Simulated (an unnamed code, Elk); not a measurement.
# GeSe2 (model structure) sheet: optical absorption, part 2 of 2

A sheet has no bulk dielectric constant, so the results for GeSe2 (model structure) are given per area. The cell was made here by substitution or stacking, whether or not such a phase is known. The cell is first relaxed with the unnamed code.

Elk 11.2.3 (patched build); DFT, LDA, all-electron APW+lo, Dirac cores, scalar-relativistic bands, independent-particle optical response without local fields.

So far: Set-up; Relaxation.

## (3) Ground state

The self-consistent density comes first; it also tells whether there is a gap, which decides the occupations and the need for a Drude term.

This step: DFT, LDA, all-electron APW+lo, Dirac cores, scalar-relativistic bands, ground state (Elk 11.2.3 (patched build)).

The cell differs from the one that the last finished run ended in (c 29.636 → 19.056 Å).

Contents of elk.in:

```
tasks
  0
  120

xctype
  3

nempty
  11

lorbcnd
  .true.

rgkmax
  7.0

swidth
  0.0018375

maxscl
  100

epsengy
  1e-05

sppath
  './'

avec
  6.6547865128 -0.0000000053 0.0000000000
  -3.3273932519 5.7632141796 0.0000000000
  0.0000000000 0.0000000000 36.0101070254

atoms
  2
  'Se.in'
  2
  0.3333333333 0.6666666667 0.4204979742   0.000 0.000 0.000
  0.6666666667 0.3333333333 0.5795020258   0.000 0.000 0.000
  'Ge.in'
  1
  1.0000000000 0.0000000000 0.5000000000   0.000 0.000 0.000

ngridk
  11 11 1
```

Launch:

```console
$ OMP_NUM_THREADS=2 elk
```

Numbers of over 12 decimals in the logs are rounded to 6 here.

Output:

```text
┌─────────────────────────┐
│ Elk code version 11.2.3 │
└─────────────────────────┘

All units are atomic (Hartree, Bohr, etc.)

┌─────────────────────────────────────────────────┐
│ Ground-state run starting from atomic densities │
└─────────────────────────────────────────────────┘

Lattice vectors :
   6.654786513     -0.5300000000E-08   0.000000000
  -3.327393252       5.763214180       0.000000000
   0.000000000       0.000000000       36.01010703

Reciprocal lattice vectors :
  0.9441603120      0.5451112093      -0.000000000
  0.8682741084E-09   1.090222420      -0.000000000
  -0.000000000      -0.000000000      0.1744839387

Unit cell volume      :    1381.094193
Brillouin zone volume :   0.1796041245

Muffin-tin inner radius fraction :   0.1000000000E-01

Nuclei treated as point charges

Species : 1 (Se)
 parameters loaded from : Se.in
 name : selenium
 nuclear charge    :   -34.00000000
 electronic charge :    34.00000000
 atomic mass :    143935.2749
 muffin-tin radius :    2.370731767
 number of radial points in muffin-tin :    497
 inner part over the whole radius :   0.9699134265E-02
 number on inner part of muffin-tin    :    351
 approximate nuclear radius :   0.7785908700E-04
 number of mesh points to nuclear radius :    172
 atomic positions (lattice), magnetic fields (Cartesian) :
  1 :   0.33333333 -0.33333333 -0.07950203    0.00000000  0.00000000  0.00000000
  2 :  -0.33333333  0.33333333  0.07950203    0.00000000  0.00000000  0.00000000

Species : 2 (Ge)
 parameters loaded from : Ge.in
 name : germanium
 nuclear charge    :   -32.00000000
 electronic charge :    32.00000000
 atomic mass :    132414.6196
 muffin-tin radius :    2.370731767
 number of radial points in muffin-tin :    497
 inner part over the whole radius :   0.9786061005E-02
 number on inner part of muffin-tin    :    351
 approximate nuclear radius :   0.7637961215E-04
 number of mesh points to nuclear radius :    171
 atomic positions (lattice), magnetic fields (Cartesian) :
  1 :   0.00000000  0.00000000  0.00000000    0.00000000  0.00000000  0.00000000

Total number of atoms per unit cell :    3
Total muffin-tin volume :    167.4391926
 ratio of muffin-tin to unit cell volume :   0.1212366205

Spin treatment :
 spin-unpolarised

Number of Bravais lattice symmetries :   24
Number of crystal symmetries         :   12
Crystal has inversion symmetry
Real symmetric eigensolver will be used

k-point grid :     11    11     1
k-point offset :    0.000000000       0.000000000       0.000000000
k-point set is reduced with full crystal symmetry group
Total number of k-points :       16

Muffin-tin radius times maximum |G+k| :    7.000000000
 using average radius
Maximum |G+k| for APW functions       :    2.952674823
Maximum (1/2)|G+k|²                   :    4.359144306
Maximum |G| for potential and density :    12.00000000
Constant for pseudocharge density :    7
 order of it for each species :   14  14
 order of it for pair densities of each species (exact exchange by exxq0 0: 14) :   10  10
Radial integration step length :    1

G-vector grid sizes :     27    27   140
Number of G-vectors :    40307

Maximum angular momentum used for
 APW functions            :    8
 outer part of muffin-tin :    6
 inner part of muffin-tin :    2

Total nuclear charge    :   -100.0000000
Total core charge       :    54.00000000
Total valence charge    :    46.00000000
Total excess charge     :    0.000000000
Total electronic charge :    100.0000000

Effective Wigner radius, rₛ :    1.488372247

Number of empty states         :     33
Total number of valence states :     57
Total number of core states    :     54

Conduction state local-orbitals added automatically
Third-order local-orbitals added for an l without core states : F
Total number of local-orbitals :    192

Exchange-correlation functional :      3     0     0
 Perdew-Wang/Ceperley-Alder, Phys. Rev. B 45, 13244 (1992)
 gradient requirement :    0
 local density approximation (LDA)

Smearing type :    3
 Fermi-Dirac
Smearing width :   0.1837500000E-02
Effective electronic temperature (K) :    580.2366081

Mixing type :    3
 Broyden mixing, J. Phys. A: Math. Gen. 17, L317 (1984)

Kohn-Sham potential initialised from atomic data

┌──────────────────────────────┐
│ Self-consistent loop started │
└──────────────────────────────┘

┌─────────────────┐
│ Loop number : 1 │
└─────────────────┘

Energies :
 Fermi                       :    -0.140246
 sum of occupied eigenvalues :     -4047.5597695560
 electron kinetic            :      7107.0661616334
 core electron kinetic       :      6532.2513731034
 Coulomb                     :     -13811.248463534
 Coulomb potential           :     -10822.718651832
 nuclear-nuclear             :      1968.4192389116
 electron-nuclear            :     -20742.144250303
 Hartree                     :      4962.4765478578
 Madelung                    :     -8399.8891376182
 xc potential                :     -331.90727935786
 exchange                    :     -237.45020515088
 correlation                 :     -9.030087
 electron entropic           :    -0.35411487153652E-03
 total energy                :     -6950.6629485408

Density of states at Fermi energy :    35.50780608
 (states/Hartree/unit cell)

Estimated indirect band gap :   0.1446608431E-01
 from k-point 2 to k-point 5
Estimated direct band gap   :   0.3123996220E-01
 at k-point 5

Charges :
 core                        :    54.00000000
 valence                     :    46.00000000
 interstitial                :    4.678474196
 muffin-tins (core leakage)
  species : 1 (Se)
   atom 1                    :    32.46655010     (  0.6702745895E-04)
   atom 2                    :    32.46655010     (  0.6702745895E-04)
  species : 2 (Ge)
   atom 1                    :    30.38842560     (  0.4206660747E-03)
 total in muffin-tins        :    95.32152580
 total calculated charge     :    99.99807254
 total charge                :    100.0000000
 error                       :   0.1927458759E-02

┌─────────────────┐
│ Loop number : 2 │
└─────────────────┘

Energies :
 Fermi                       :    -0.139591
 sum of occupied eigenvalues :     -4047.5095510229
 electron kinetic            :      7106.8575838099
 core electron kinetic       :      6532.1394778387
 Coulomb                     :     -13811.263017843
 Coulomb potential           :     -10822.747134226
 nuclear-nuclear             :      1968.4192389116
 electron-nuclear            :     -20742.144721354
 Hartree                     :      4962.4624645991
 Madelung                    :     -8399.8894507301
 xc potential                :     -331.62000060678
 exchange                    :     -237.45075875308
 correlation                 :     -9.030078
 electron entropic           :    -0.35486732669116E-03
 total energy                :     -6950.8866255958

Density of states at Fermi energy :    35.57882452
 (states/Hartree/unit cell)

Estimated indirect band gap :   0.1433846527E-01
 from k-point 2 to k-point 5
Estimated direct band gap   :   0.3112654187E-01
 at k-point 5

Charges :
 core                        :    54.00000000
 valence                     :    46.00000000
 interstitial                :    4.679592670
 muffin-tins (core leakage)
  species : 1 (Se)
   atom 1                    :    32.46523894     (  0.6702634688E-04)
   atom 2                    :    32.46523894     (  0.6702634688E-04)
  species : 2 (Ge)
   atom 1                    :    30.38992945     (  0.4203176152E-03)
 total in muffin-tins        :    95.32040733
 total calculated charge     :    99.99807378
 total charge                :    100.0000000
 error                       :   0.1926215765E-02

RMS change in Kohn-Sham potential (target) :   0.5200975402E-01 (  0.1000000000E-05)
Absolute change in total energy (target)   :   0.2236770549     (  0.1000000000E-04)

[... 13 loops left out ...]

┌──────────────────┐
│ Loop number : 16 │
└──────────────────┘

Energies :
 Fermi                       :    -0.81817373990916E-01
 sum of occupied eigenvalues :     -4042.8396399212
 electron kinetic            :      7108.0602764654
 core electron kinetic       :      6532.5587860936
 Coulomb                     :     -13811.919154780
 Coulomb potential           :     -10824.361844315
 nuclear-nuclear             :      1968.4192389116
 electron-nuclear            :     -20741.842976742
 Hartree                     :      4961.5045830507
 Madelung                    :     -8399.7382326224
 xc potential                :     -326.53807207125
 exchange                    :     -237.47444040387
 correlation                 :     -9.029477
 electron entropic           :    -0.31472413840357E-03
 total energy                :     -6950.3631108559

Density of states at Fermi energy :    30.07104041
 (states/Hartree/unit cell)

Estimated indirect band gap :   0.1977029305E-02
 from k-point 3 to k-point 2
Estimated direct band gap   :   0.2476569782E-01
 at k-point 5

Charges :
 core                        :    54.00000000
 valence                     :    46.00000000
 interstitial                :    4.741571872
 muffin-tins (core leakage)
  species : 1 (Se)
   atom 1                    :    32.39803330     (  0.6607373468E-04)
   atom 2                    :    32.39803330     (  0.6607373468E-04)
  species : 2 (Ge)
   atom 1                    :    30.46236153     (  0.4012487757E-03)
 total in muffin-tins        :    95.25842813
 total calculated charge     :    99.99816062
 total charge                :    100.0000000
 error                       :   0.1839377257E-02

RMS change in Kohn-Sham potential (target) :   0.1037360537E-07 (  0.1000000000E-05)
Absolute change in total energy (target)   :   0.1086177690E-05 (  0.1000000000E-04)

Convergence targets achieved

┌──────────────────┐
│ Loop number : 17 │
└──────────────────┘

Energies :
 Fermi                       :    -0.81817371343229E-01
 sum of occupied eigenvalues :     -4042.8396399303
 electron kinetic            :      7108.0602762732
 core electron kinetic       :      6532.5587859670
 Coulomb                     :     -13811.919154805
 Coulomb potential           :     -10824.361844201
 nuclear-nuclear             :      1968.4192389116
 electron-nuclear            :     -20741.842976909
 Hartree                     :      4961.5045831927
 Madelung                    :     -8399.7382327041
 xc potential                :     -326.53807200247
 exchange                    :     -237.47444040638
 correlation                 :     -9.029477
 electron entropic           :    -0.31472413756921E-03
 total energy                :     -6950.3631110753

Density of states at Fermi energy :    30.07104028
 (states/Hartree/unit cell)

Estimated indirect band gap :   0.1977029272E-02
 from k-point 3 to k-point 2
Estimated direct band gap   :   0.2476569712E-01
 at k-point 5

Charges :
 core                        :    54.00000000
 valence                     :    46.00000000
 interstitial                :    4.741571872
 muffin-tins (core leakage)
  species : 1 (Se)
   atom 1                    :    32.39803329     (  0.6607373387E-04)
   atom 2                    :    32.39803329     (  0.6607373387E-04)
  species : 2 (Ge)
   atom 1                    :    30.46236154     (  0.4012487741E-03)
 total in muffin-tins        :    95.25842813
 total calculated charge     :    99.99816062
 total charge                :    100.0000000
 error                       :   0.1839377242E-02

┌──────────────────────────────┐
│ Self-consistent loop stopped │
└──────────────────────────────┘

Warning : core states of species 2 leak from the muffin-tin :   0.4012487741E-03

Wrote STATE.OUT
```

Read-outs, printed or worked out from the files:

* total energy: -6950 Ha
* Fermi energy: -2.226 eV
* DOS at the Fermi level: 1.105 states/eV/cell

There are states at the Fermi level within the smearing, so the occupations stay smeared and the carriers get a Drude term.

## (4) Independent particles

With the density converged, the vertical transitions are summed over the zone.

This step: DFT, LDA, all-electron APW+lo, Dirac cores, scalar-relativistic bands, independent-particle optical response without local fields (Elk 11.2.3 (patched build)).

Edit elk.in of step 3 so:

```diff
@@ -1,4 +1,10 @@
 tasks
-  0
-  120
+  121
+
+optcomp
+  1 1
+  3 3
+
+intraband
+  .true.
 
@@ -17,9 +23,7 @@
 swidth
-  0.0018375
+  0.0055124
 
-maxscl
-  100
-
-epsengy
-  1e-05
+wplot
+  400 100 0
+  0.0 0.73499
```

Launch:

```console
$ OMP_NUM_THREADS=2 elk
```

Output:

```text
┌─────────────────────────────────┐
│ Elk code version 11.2.3 started │
└─────────────────────────────────┘

┌────────────────────┐
│ Current task : 121 │
└────────────────────┘
Info(checkmt): changed muffin-tin radius of species 1 (Se) from   2.4000 to   2.3707
Info(checkmt): changed muffin-tin radius of species 2 (Ge) from   2.4000 to   2.3707

Info(findsymcrys): atomic basis shift (lattice) :
   0.000000000       0.000000000      0.5000000000
See GEOMETRY.OUT for new atomic positions

Info(dielectric):
 dielectric tensor written to EPSILON_ij.OUT
 optical conductivity written to SIGMA_ij.OUT
 plasma frequency written to PLASMA_ij.OUT
 for components
  i = 1, j = 1
  i = 3, j = 3

┌──────────────────┐
│ Elk code stopped │
└──────────────────┘
```

The absorbance of the free sheet, E ∥ x has structure finer than the step of the table below, so its rows give means over 0.5 eV, whole bins alone (the curve runs from 0.300 to 18.2 eV). Peaks (eV: height): 3.65: 16.9, 4.50: 21.1, 5.40: 19.9, 8.75: 11.7.

Sum at mesh points, not converged in k. Absorbance of the free sheet, E ∥ x against photon energy; means over each step:

```csv
photon energy (eV),"absorbance of the free sheet, E ∥ x (%)"
1.0,2.15
1.5,3.02
2.0,5.39
2.5,7.91
3.0,11.6
3.5,14.2
4.0,11.0
4.5,17.8
5.0,14.8
5.5,17.8
6.0,14.4
6.5,12.3
7.0,8.32
7.5,8.36
8.0,7.86
8.5,9.55
9.0,10.1
9.5,8.03
10.0,6.39
10.5,5.75
11.0,5.18
11.5,5.40
12.0,5.48
12.5,4.38
13.0,4.82
13.5,4.84
14.0,3.70
14.5,3.16
15.0,2.99
15.5,2.75
16.0,2.17
16.5,2.19
17.0,2.29
17.5,2.07
```

The Im polarisability per area, E ∥ x has structure finer than the step of the table below, so its rows give means over 0.5 eV, whole bins alone (the curve runs from 0.300 to 18.2 eV). Peaks (eV: height): 1.25: 4.09, 1.90: 5.15, 2.85: 8.16, 3.65: 8.84, 4.50: 9.48, 5.40: 7.33.

Sum at mesh points, not converged in k. Im polarisability per area, E ∥ x against photon energy; means over each step:

```csv
photon energy (eV),"Im polarisability per area, E ∥ x (Å)"
1.0,3.49
1.5,3.29
2.0,4.49
2.5,5.40
3.0,6.96
3.5,7.45
4.0,4.90
4.5,7.68
5.0,5.52
5.5,6.29
6.0,4.45
6.5,3.42
7.0,2.05
7.5,1.92
8.0,1.68
8.5,1.96
9.0,1.97
9.5,1.45
10.0,1.08
10.5,0.916
11.0,0.782
11.5,0.781
12.0,0.762
12.5,0.577
13.0,0.613
13.5,0.593
14.0,0.433
14.5,0.354
15.0,0.323
15.5,0.288
16.0,0.218
16.5,0.214
17.0,0.217
17.5,0.190
```

## (5) Results

At this level (LDA, independent particles) the GeSe2 sheet is metallic or nearly so and absorbs 6.5 % of green light at normal incidence. The carriers' damping of 0.15 eV is typed, not computed; it shapes the response at the lowest energies. The curves end at 18 eV, about where the summed bands run out. In the base run the cell is 19.1 Å high, and the in-plane polarisability is (ε − 1) times that height over 4π; a run in another cell uses its own height. The sum runs over mesh points 0.19 Å⁻¹ apart with no interpolation, so peaks are partly noise of the mesh, and the Drude plasma energy, a sum over the Fermi surface, isn't converged. Besides steps told in other documents, this task had 2 runs with a known fault of program or setting; those not told in a step above aren't shown.

[Machine, clock and banner lines and Python warnings are left out of the logs.]

[Logs are printed without paths, hosts, clocks, repeated set-up lines and the standing remarks that a program may print on its own settings, such as how far it seeks lower states.]

[Hosts, paths, dates, database ids (printed as entryN), source tags and the programs' standing remarks are cut or masked in the printed files.]
